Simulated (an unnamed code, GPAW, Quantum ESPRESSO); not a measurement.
# Bands by layer and vacuum level of monolayer T-CdCl2, part 3 of 8

Wanted: the bands by layer, the work function or ionisation potential, and valence spectra of monolayer T-CdCl2. Spin–orbit coupling is left out of the bands unless a step names it.

unnamed code, Quantum ESPRESSO 7.5 and GPAW 26.7.0; DFT, LDA, plane-wave PAW, default files, scalar-relativistic (the session's first sound run).

So far, gap on the k-mesh (eV): step 2 (the crystal that the slab is cut from) 3.26.

### Step 4. Bands by layer (continued)

The broadened DOS, unweighted empty DOS by E, zero at the valence-band maximum; read off at these points:

E (eV), broadened DOS, unweighted empty DOS (states/eV/cell) and a bar:
```
    -0.95       0.00 
    -0.65       0.00 
    -0.45       0.00 
    -0.15       0.00 
    -0.05       0.00 
     0.15       0.00 
     0.35       0.00 
     0.65       0.00 
     0.95       0.00 
     1.15       0.00 
     1.45       0.00 
     1.65       0.00 
     1.95       0.00 
     2.25       0.00 
     2.45       0.00 
     2.75       0.00 
     3.05       0.00 
     3.25       0.00 
     3.55       0.02 
     3.85       0.09 #
     4.05       0.20 ##
     4.35       0.40 ####
     4.65       0.85 #########
     4.85       1.71 #################
     5.05       2.31 ########################
     5.15       2.29 #######################
     5.45       1.27 #############
     5.65       0.55 ######
     5.95       0.15 ##
     6.25       0.30 ###
     6.45       0.43 ####
     6.75       0.84 #########
     6.95       1.30 #############
     7.25       1.78 ##################
     7.35       1.85 ###################
     7.55       1.67 #################
     7.75       1.38 ##############
     8.05       1.84 ###################
     8.35       2.94 ##############################
     8.55       2.73 ############################
     8.85       2.80 ############################
```

Recipe: projected DOS times atomic cross section and asymmetry factor (linear light, 10° from the polarisation), occupied states only, Fermi edge at 20 K, a Lorentzian width of 0.1 eV growing by 0 eV per eV of binding energy, and a resolution of 0.1 eV. Each atom is damped by exp[−depth/(λ cos θ)], θ = 60° from the normal, λ from the universal curve. Curves are cut 10 eV under the photon energy, above any shell that the free atom's threshold puts out of reach, or at the lower edge of the window: 11.2 eV at 21.2 eV, 15.5 eV at 150 eV, 15.5 eV at 900 eV, 15.5 eV at 1486.7 eV and 15.5 eV at 8047.8 eV. A star in tables and legends marks shells that hold the states left over by the projection (0.7 % of the filled ones), a stand-in for orbitals that the files don't project on. Matrix elements of the solid and inelastic losses aren't modelled, nor non-dipole terms, which matter above 3 keV.

How the area divides among the shells (%):

```csv
shell,21.2 eV,150 eV,900 eV,1486.7 eV,8047.8 eV
Cl 3s,0.0,25.2,14.0,17.6,49.6
Cl 3p,90.7,69.7,14.5,11.2,4.7
Cd 5s,0.0,0.6,0.6,0.9,6.0
Cd 4d,9.2,4.5,70.9,70.3,39.5
```

Cross sections used, in Mb an electron:

```csv
shell,21.2 eV,150 eV,900 eV,1486.7 eV,8047.8 eV
Cl 3s,-,0.079,0.0035,0.0012,2.0e-5
Cl 3p,2.7,0.088,0.0016,3.8e-4,1.4e-6
Cd 5s,0.0084,0.012,8.8e-4,3.6e-4,1.4e-5
Cd 4d,0.96,0.037,0.0091,0.0026,1.1e-5
```

Regions along c: top from 9.9 to 14.3 Å, middle from 8.3 to 9.5 Å.

States with weight above 0.08 nearest the zero at S of the zone, within the window kept, -6.0 to 5.5 eV (levels that the program groups as degenerate share a row):

```csv
E (eV),"weight, total","weight, top","weight, middle"
-5.99,1.00,0.05,0.69
-5.87,1.00,0.00,0.93
-5.79,1.00,0.04,0.81
-3.45,1.00,0.26,0.28
-2.75,1.00,0.32,0.17
-1.65,1.00,0.33,0.13
-1.21,1.00,0.32,0.17
-0.10,1.00,0.28,0.22
0.00,1.00,0.37,0.12
4.84,1.00,0.25,0.31
```

States with weight above 0.08 nearest the zero at Γ of the zone, within the window kept, -6.0 to 5.5 eV (levels that the program groups as degenerate share a row):

```csv
E (eV),"weight, total","weight, top","weight, middle"
-6.00,1.00,0.01,0.84
-5.99,1.00,0.01,0.84
-2.56,1.00,0.26,0.29
-0.69,1.00,0.37,0.07
-0.67,1.00,0.37,0.07
-0.57,1.00,0.29,0.17
-0.01,1.00,0.35,0.15
0.00,1.00,0.35,0.15
3.90,1.00,0.24,0.25
```

States with weight above 0.08 nearest the zero at N of the zone, within the window kept, -6.0 to 5.5 eV (levels that the program groups as degenerate share a row):

```csv
E (eV),"weight, total","weight, top","weight, middle"
-5.99,1.00,0.05,0.69
-5.87,1.00,0.00,0.93
-5.79,1.00,0.04,0.81
-3.43,1.00,0.26,0.28
-2.75,1.00,0.32,0.17
-1.67,1.00,0.33,0.13
-1.19,1.00,0.32,0.17
-0.11,1.00,0.28,0.22
-0.01,1.00,0.37,0.12
4.83,1.00,0.25,0.31
```

States with weight above 0.08 nearest the zero at P of the zone, within the window kept, -6.0 to 5.5 eV (levels that the program groups as degenerate share a row):

```csv
E (eV),"weight, total","weight, top","weight, middle"
-5.99,1.00,0.05,0.69
-5.87,1.00,0.00,0.93
-5.79,1.00,0.04,0.81
-3.43,1.00,0.26,0.28
-2.75,1.00,0.32,0.17
-1.67,1.00,0.33,0.13
-1.19,1.00,0.32,0.17
-0.11,1.00,0.28,0.22
-0.01,1.00,0.37,0.12
4.83,1.00,0.25,0.31
```

The largest force component on a free atom is 0.082 eV/Å. The relaxation held a dispersion term that this run leaves out, so the two needn't agree; the term doesn't enter the levels.

### Step 5. The same cell in Quantum ESPRESSO

This step: DFT, LDA, plane waves, ultrasoft GBRV pseudopotentials, scalar-relativistic (Quantum ESPRESSO 7.5).

The main run's cell is run in Quantum ESPRESSO, with other potentials, to see which digits hang on the program.

Input file scf.in:

```
&control
  calculation = 'scf'
  prefix = 'pes'
  outdir = './tmp'
  pseudo_dir = './pp'
  tprnfor = .true.
/
&system
  ibrav = 0
  nat = 3
  ntyp = 2
  ecutwfc = 40.0
  ecutrho = 200.0
  occupations = 'smearing'
  nbnd = 21
  smearing = 'fd'
  degauss = 0.00147
/
&electrons
  conv_thr = 1.8e-08
  mixing_beta = 0.3
  electron_maxstep = 120
  mixing_mode = 'local-TF'
/
ATOMIC_SPECIES
Cl 35.4500 cl_lda_v1.4.uspp.F.UPF
Cd 112.4140 cd_lda_v1.uspp.F.UPF
CELL_PARAMETERS angstrom
 3.857618333 0.000000000 0.000000000
 1.916180433 3.348375006 0.000000000
 0.000000000 0.000000000 17.873966844
ATOMIC_POSITIONS crystal
Cl 0.931123543 0.973953247 0.575526100
Cd 0.597230627 0.640693977 0.500000000
Cl 0.263337711 0.307434706 0.424473900
K_POINTS automatic
8 8 1 0 0 0
```

Started as:

```sh
> OMP_NUM_THREADS=1 mpirun -n 4 pw.x -nk 4 -in scf.in > scf.out
```

Numbers of over 12 decimals in the logs are rounded to 6 here.

The log of the run:

```text
Program PWSCF v.7.5 starts

     This program is part of the open-source Quantum ESPRESSO suite
     for quantum simulation of materials; please cite
         "P. Giannozzi et al., J. Phys.:Condens. Matter 21 395502 (2009);
         "P. Giannozzi et al., J. Phys.:Condens. Matter 29 465901 (2017);
         "P. Giannozzi et al., J. Chem. Phys. 152 154105 (2020);
          URL
     in publications or presentations arising from this work. More details at

     Parallel version (MPI & OpenMP), running on       4 processor cores
     Number of MPI processes:                 4
     Threads/MPI process:                     1

     MPI processes distributed on     1 nodes
     66701 MiB available memory on the printing compute node when the environment starts

     Current dimensions of program PWSCF are:
     Max number of different atomic species (ntypx) = 10
     Max number of k-points (npk) =  40000
     Max angular momentum in pseudopotentials (lmaxx) =  4

     K-points division:     npool     =       4
     Subspace diagonalization in iterative solution of the eigenvalue problem:
     a serial algorithm will be used

     G-vector sticks info
     --------------------
     sticks:   dense  smooth     PW     G-vecs:    dense   smooth      PW
     Sum         745     583    187                74577    53277    9347

     Using Slab Decomposition

     bravais-lattice index     =            0
     lattice parameter (alat)  =       7.2898  a.u.
     unit-cell volume          =    1558.0124 (a.u.)^3
     number of atoms/cell      =            3
     number of atomic types    =            2
     number of electrons       =        26.00
     number of Kohn-Sham states=           21
     kinetic-energy cutoff     =      40.0000  Ry
     charge density cutoff     =     200.0000  Ry
     scf convergence threshold =      1.8E-08
     mixing beta               =       0.3000
     number of iterations used =            8  local-TF  mixing
     Exchange-correlation= SLA  PZ   NOGX NOGC
                           (   1   1   0   0   0   0   0)

     celldm(1)=   7.289842  celldm(2)=   0.000000  celldm(3)=   0.000000
     celldm(4)=   0.000000  celldm(5)=   0.000000  celldm(6)=   0.000000

     crystal axes: (cart. coord. in units of alat)
               a(1) = (   1.000000   0.000000   0.000000 )
               a(2) = (   0.496726   0.867990   0.000000 )
               a(3) = (   0.000000   0.000000   4.633420 )

     reciprocal axes: (cart. coord. in units 2 pi/alat)
               b(1) = (  1.000000 -0.572272  0.000000 )
               b(2) = (  0.000000  1.152087  0.000000 )
               b(3) = (  0.000000  0.000000  0.215823 )

     PseudoPot. # 1 for Cl read from file:
     ./pp/cl_lda_v1.4.uspp.F.UPF
     Pseudo is Ultrasoft + core correction, Zval =  7.0
     Generated by new atomic code, or converted to UPF format
     Using radial grid of  909 points,  6 beta functions with:
                l(1) =   0
                l(2) =   0
                l(3) =   1
                l(4) =   1
                l(5) =   2
                l(6) =   2
     Q(r) pseudized with  8 coefficients,  rinner =    1.300   1.300   1.300
                                                       1.300   1.300

     PseudoPot. # 2 for Cd read from file:
     ./pp/cd_lda_v1.uspp.F.UPF
     Pseudo is Ultrasoft + core correction, Zval = 12.0
     Generated by new atomic code, or converted to UPF format
     Using radial grid of  889 points,  6 beta functions with:
                l(1) =   0
                l(2) =   0
                l(3) =   1
                l(4) =   1
                l(5) =   2
                l(6) =   2
     Q(r) pseudized with  6 coefficients,  rinner =    1.000   1.000   1.000
                                                       1.000   1.000

     atomic species   valence    mass     pseudopotential
     Cl                7.00    35.45000     Cl( 1.00)
     Cd               12.00   112.41400     Cd( 1.00)

     No symmetry found

   Cartesian axes

     site n.     atom                  positions (alat units)
         1        Cl     tau(   1) = (   1.4149117   0.8453819   2.6666543  )
         2        Cd     tau(   2) = (   0.9154802   0.5561161   2.3167101  )
         3        Cl     tau(   3) = (   0.4160486   0.2668503   1.9667660  )

     number of k points=    34  Fermi-Dirac smearing, width (Ry)=  0.0015
                       cart. coord. in units 2pi/alat
        k(    1) = (   0.0000000   0.0000000   0.0000000), wk =   0.0312500
        k(    2) = (   0.0000000   0.1440108   0.0000000), wk =   0.0625000
        k(    3) = (   0.0000000   0.2880217   0.0000000), wk =   0.0625000
        k(    4) = (   0.0000000   0.4320325   0.0000000), wk =   0.0625000
        k(    5) = (   0.0000000  -0.5760434   0.0000000), wk =   0.0312500
        k(    6) = (   0.1250000  -0.0715340   0.0000000), wk =   0.0625000
        k(    7) = (   0.1250000   0.0724769   0.0000000), wk =   0.0625000
        k(    8) = (   0.1250000   0.2164877   0.0000000), wk =   0.0625000
        k(    9) = (   0.1250000   0.3604985   0.0000000), wk =   0.0625000
        k(   10) = (   0.1250000  -0.6475773   0.0000000), wk =   0.0625000
        k(   11) = (   0.1250000  -0.5035665   0.0000000), wk =   0.0625000
        k(   12) = (   0.1250000  -0.3595556   0.0000000), wk =   0.0625000
        k(   13) = (   0.1250000  -0.2155448   0.0000000), wk =   0.0625000
        k(   14) = (   0.2500000  -0.1430679   0.0000000), wk =   0.0625000
        k(   15) = (   0.2500000   0.0009429   0.0000000), wk =   0.0625000
        k(   16) = (   0.2500000   0.1449537   0.0000000), wk =   0.0625000
[...]
k(   27) = (   0.3750000  -0.6466344   0.0000000), wk =   0.0625000
        k(   28) = (   0.3750000  -0.5026236   0.0000000), wk =   0.0625000
        k(   29) = (   0.3750000  -0.3586127   0.0000000), wk =   0.0625000
        k(   30) = (  -0.5000000   0.2861359   0.0000000), wk =   0.0312500
        k(   31) = (  -0.5000000   0.4301467   0.0000000), wk =   0.0625000
        k(   32) = (  -0.5000000   0.5741576   0.0000000), wk =   0.0625000
        k(   33) = (  -0.5000000   0.7181684   0.0000000), wk =   0.0625000
        k(   34) = (  -0.5000000  -0.2899075   0.0000000), wk =   0.0312500

     Dense  grid:    74577 G-vectors     FFT dimensions: (  36,  36, 160)

     Smooth grid:    53277 G-vectors     FFT dimensions: (  30,  30, 135)

     Initial potential from superposition of free atoms

[...]
negative rho (up, down):  4.842E-02 0.000E+00

     total energy              =    -181.31885142 Ry
     estimated scf accuracy    <       0.00000009 Ry

     iteration # 12     ecut=    40.00 Ry     beta= 0.30
     Davidson diagonalization with overlap
     ethr =  3.60E-10,  avg # of iterations =  4.0

     negative rho (up, down):  4.839E-02 0.000E+00

     total energy              =    -181.31885120 Ry
     estimated scf accuracy    <       0.00000003 Ry

     iteration # 13     ecut=    40.00 Ry     beta= 0.30
     Davidson diagonalization with overlap
     ethr =  1.31E-10,  avg # of iterations =  2.2

     negative rho (up, down):  4.839E-02 0.000E+00

     End of self-consistent calculation

          k = 0.0000 0.0000 0.0000 (  6681 PWs)   bands (ev):

   -18.2689 -17.5499 -11.0999 -11.0972 -10.8314 -10.5741 -10.5721  -7.1748
    -5.3087  -5.2953  -5.1969  -4.6103  -4.6009  -0.7230   1.2760   3.0194
     3.1594   4.0004   4.2445   4.2885   5.0143

          k = 0.0000 0.1440 0.0000 (  6680 PWs)   bands (ev):

   -18.1985 -17.5538 -11.0646 -11.0379 -10.7916 -10.5914 -10.5752  -7.2735
    -5.6644  -5.4402  -5.1245  -4.9282  -4.6103  -0.2931   1.7704   3.0831
     3.3365   3.6771   4.4596   4.5554   5.1465

          k = 0.0000 0.2880 0.0000 (  6665 PWs)   bands (ev):

   -18.0174 -17.5668 -10.9985 -10.8959 -10.6876 -10.6210 -10.5569  -7.5807
    -6.3675  -5.7847  -5.4846  -4.9456  -4.6124   0.3374   2.2388   3.4614
     3.8621   4.0910   4.9195   5.0856   5.4030

          k = 0.0000 0.4320 0.0000 (  6638 PWs)   bands (ev):

   -17.8086 -17.5950 -10.9653 -10.8625 -10.5941 -10.4967 -10.4906  -7.9287
    -7.0651  -6.1309  -5.7665  -4.7782  -4.6050   0.3318   2.3364   4.4518
     4.5163   5.1257   5.2963   5.3074   5.5523

          k = 0.0000-0.5760 0.0000 (  6648 PWs)   bands (ev):

   -17.6635 -17.6611 -10.9615 -10.8918 -10.5702 -10.4480 -10.3682  -8.0663
    -7.3815  -6.2751  -5.8311  -4.7125  -4.6008   0.2149   2.3537   4.6918
     5.0379   5.3019   5.5951   5.7391   6.1919

          k = 0.1250-0.0715 0.0000 (  6680 PWs)   bands (ev):

   -18.1984 -17.5539 -11.0631 -11.0389 -10.7915 -10.5916 -10.5753  -7.2738
    -5.6674  -5.4373  -5.1245  -4.9266  -4.6122  -0.2924   1.7702   3.0834
     3.3367   3.6789   4.4620   4.5513   5.1463

          k = 0.1250 0.0725 0.0000 (  6677 PWs)   bands (ev):

   -18.1977 -17.5537 -11.0650 -11.0367 -10.7912 -10.5908 -10.5772  -7.2723
    -5.6551  -5.4500  -5.1267  -4.9208  -4.6198  -0.2916   1.7677   3.0883
     3.3384   3.6889   4.4700   4.5222   5.1475

          k = 0.1250 0.2165 0.0000 (  6668 PWs)   bands (ev):

   -18.0713 -17.5617 -11.0119 -10.9279 -10.7289 -10.6135 -10.5704  -7.4776
    -5.9922  -5.9795  -5.1802  -4.9243  -4.7748   0.2493   2.4775   2.9614
     3.6932   3.8380   4.7754   4.8952   5.5189

          k = 0.1250 0.3605 0.0000 (  6664 PWs)   bands (ev):

[...]
4.3491   4.5711   5.2061   5.2492   5.3855

          k = 0.1250-0.6476 0.0000 (  6643 PWs)   bands (ev):

[...]
4.8321   5.1529   5.3944   5.6663   6.0844

          k = 0.1250-0.5036 0.0000 (  6633 PWs)   bands (ev):

[...]
4.8305   5.1665   5.3941   5.6452   6.0802

          k = 0.1250-0.3596 0.0000 (  6672 PWs)   bands (ev):

[...]
4.3428   4.5748   5.2050   5.2486   5.3934

          k = 0.1250-0.2155 0.0000 (  6661 PWs)   bands (ev):

[...]
3.6881   3.8365   4.7746   4.8910   5.5293

          k = 0.2500-0.1431 0.0000 (  6665 PWs)   bands (ev):

[...]
3.8624   4.0926   4.9225   5.0828   5.4009

          k = 0.2500 0.0009 0.0000 (  6668 PWs)   bands (ev):

[...]
3.6937   3.8394   4.7778   4.8928   5.5193

          k = 0.2500 0.1450 0.0000 (  6667 PWs)   bands (ev):

[...]
3.8675   4.1029   4.9272   5.0531   5.4089

          k = 0.2500 0.2890 0.0000 (  6672 PWs)   bands (ev):

[...]
k = 0.2500-0.7191 0.0000 (  6627 PWs)   bands (ev):

[...]
k = 0.2500-0.5751 0.0000 (  6639 PWs)   bands (ev):

[...]
k = 0.2500-0.4311 0.0000 (  6619 PWs)   bands (ev):

[...]
k = 0.2500-0.2871 0.0000 (  6672 PWs)   bands (ev):

[...]
k = 0.3750-0.2146 0.0000 (  6640 PWs)   bands (ev):

[...]
k = 0.3750-0.0706 0.0000 (  6664 PWs)   bands (ev):

[...]
k = 0.3750 0.0734 0.0000 (  6672 PWs)   bands (ev):

[...]
k = 0.3750 0.2174 0.0000 (  6644 PWs)   bands (ev):

[...]
k = 0.3750-0.7906 0.0000 (  6641 PWs)   bands (ev):

[...]
k = 0.3750-0.6466 0.0000 (  6646 PWs)   bands (ev):

[...]
4.9794   5.1897   5.5691   5.6118   6.8021

          k = 0.3750-0.5026 0.0000 (  6639 PWs)   bands (ev):

[...]
4.9756   5.2017   5.5553   5.6018   6.7901

          k = 0.3750-0.3586 0.0000 (  6633 PWs)   bands (ev):

[...]
4.8292   5.1735   5.3926   5.6461   6.0806

          k =-0.5000 0.2861 0.0000 (  6648 PWs)   bands (ev):

[...]
5.0431   5.3009   5.5983   5.7381   6.1921

          k =-0.5000 0.4301 0.0000 (  6643 PWs)   bands (ev):

   -17.7065 -17.6173 -10.9242 -10.8346 -10.5748 -10.4935 -10.4271  -8.0620
    -7.1941  -6.4206  -5.8637  -4.7834  -4.6860   0.4753   2.8002   4.6010
     4.8299   5.1591   5.3948   5.6651   6.0851

          k =-0.5000 0.5742 0.0000 (  6627 PWs)   bands (ev):

   -17.7241 -17.5979 -10.8819 -10.7467 -10.6066 -10.5487 -10.4848  -8.0505
    -6.9182  -6.6323  -5.9131  -4.9464  -4.6845   0.7590   3.6870   3.7839
     4.8524   5.0183   5.3457   5.7796   5.9481

          k =-0.5000 0.7182 0.0000 (  6645 PWs)   bands (ev):

   -17.7042 -17.6147 -10.9250 -10.8346 -10.5751 -10.4919 -10.4291  -8.0511
    -7.1954  -6.4361  -5.8547  -4.7904  -4.6888   0.4606   2.7711   4.6026
     4.8299   5.1610   5.4001   5.6705   6.1009

          k =-0.5000-0.2899 0.0000 (  6648 PWs)   bands (ev):

   -17.6621 -17.6552 -10.9612 -10.8908 -10.5704 -10.4468 -10.3707  -8.0546
    -7.3836  -6.2967  -5.8198  -4.7126  -4.6146   0.1978   2.3276   4.6942
     5.0415   5.2603   5.6218   5.7643   6.2094

     the Fermi energy is    -2.5495 ev

!    total energy              =    -181.31885121 Ry
     estimated scf accuracy    <          9.8E-10 Ry
     smearing contrib. (-TS)   =       0.00000000 Ry
     internal energy E=F+TS    =    -181.31885121 Ry

     The total energy is F=E-TS. E is the sum of the following terms:
     one-electron contribution =    -672.13341176 Ry
     hartree contribution      =     345.43580566 Ry
     xc contribution           =     -57.80068936 Ry
     ewald contribution        =     203.17944426 Ry

     convergence has been achieved in  13 iterations

     negative rho (up, down):  4.839E-02 0.000E+00

     Forces acting on atoms (cartesian axes, Ry/au):

     atom    1 type  1   force =    -0.00014403    0.00005286    0.00495192
     atom    2 type  2   force =    -0.00000044    0.00000229    0.00000101
     atom    3 type  1   force =     0.00014447   -0.00005516   -0.00495292

     Total force =     0.007007     Total SCF correction =     0.000047

     XML data file, charge density, pseudopotentials, collected wavefunctions

     Called by init_run:

     Called by electrons:

     Called by c_bands:

     Called by *egterg:

     Called by h_psi:

     General routines

     Parallel routines

=------------------------------------------------------------------------------=
   JOB DONE.
=------------------------------------------------------------------------------=
```

Numbers from this step:

| Property | Result |
| --- | --- |
| free energy | -2466.9686 eV |
| Fermi energy | -2.550 eV |
| gap on the k-mesh | 3.878 eV |

### Step 6. Quantum ESPRESSO: planar potential

pp.x writes the bare plus Hartree potential and average.x takes its planar mean, whose flat part in the vacuum is the vacuum level.

Input file pp.in:

```
&inputpp
  prefix = 'pes'
  outdir = './tmp'
  filplot = 'v.dat'
  plot_num = 11
/
```

Input file average.in:

```
1
v.dat
1.0
400
3
3.779
```

Started as:

```sh
> OMP_NUM_THREADS=1 pp.x -in pp.in > pp.out
> OMP_NUM_THREADS=1 average.x < average.in > average.out
```

The log of the run:

```text
[banner, memory and clock lines left out]
Program POST-PROC v.7.5 starts

          URL

     ./tmp/pes.save/

     IMPORTANT: XC functional enforced from input :
     Exchange-correlation= PZ
                           (   1   1   0   0   0   0   0)
     Any further DFT definition will be discarded
     Please, verify this is what you really want

     G-vector sticks info

     negative rho (up, down):  4.839E-02 0.000E+00

     Calling punch_plot, plot_num =  11
     Writing data to file  v.dat
     Message from routine chdens:
     namelist plot not found or invalid, exiting
```

Numbers from this step:

| Quantity | Value |
| --- | --- |
| ionisation potential, upper face | 8.095 eV |
| upper vacuum level less the lowest empty level (Kohn–Sham affinity) | 4.217 eV |
| ionisation potential, lower face | 8.095 eV |

From the valence-band maximum. Planar mean, electrostatic potential against z:

```csv
z (Å),"planar mean, electrostatic potential (eV)"
0,8.09
1,8.09
2,8.09
3,8.09
4,8.09
5,8.09
6,7.92
7,3.08
8,-3.57
9,-4.42
10,-5.33
11,4.78
12,7.98
13,8.09
14,8.09
15,8.09
16,8.09
17,8.09
```

(Part 3 of 8 ends here.)

[Logs are printed without paths, hosts, clocks, repeated set-up lines and the standing remarks that a program may print on its own settings, such as how far it seeks lower states.]

[Hosts, paths, dates, database ids (printed as entryN), source tags and the programs' standing remarks are cut or masked in the printed files.]

[Maps of the electrostatic potential energy from the unnamed code leave out the sawtooth potential of an applied field or a dipole correction, so their vacuum need not be flat; work functions include it.]
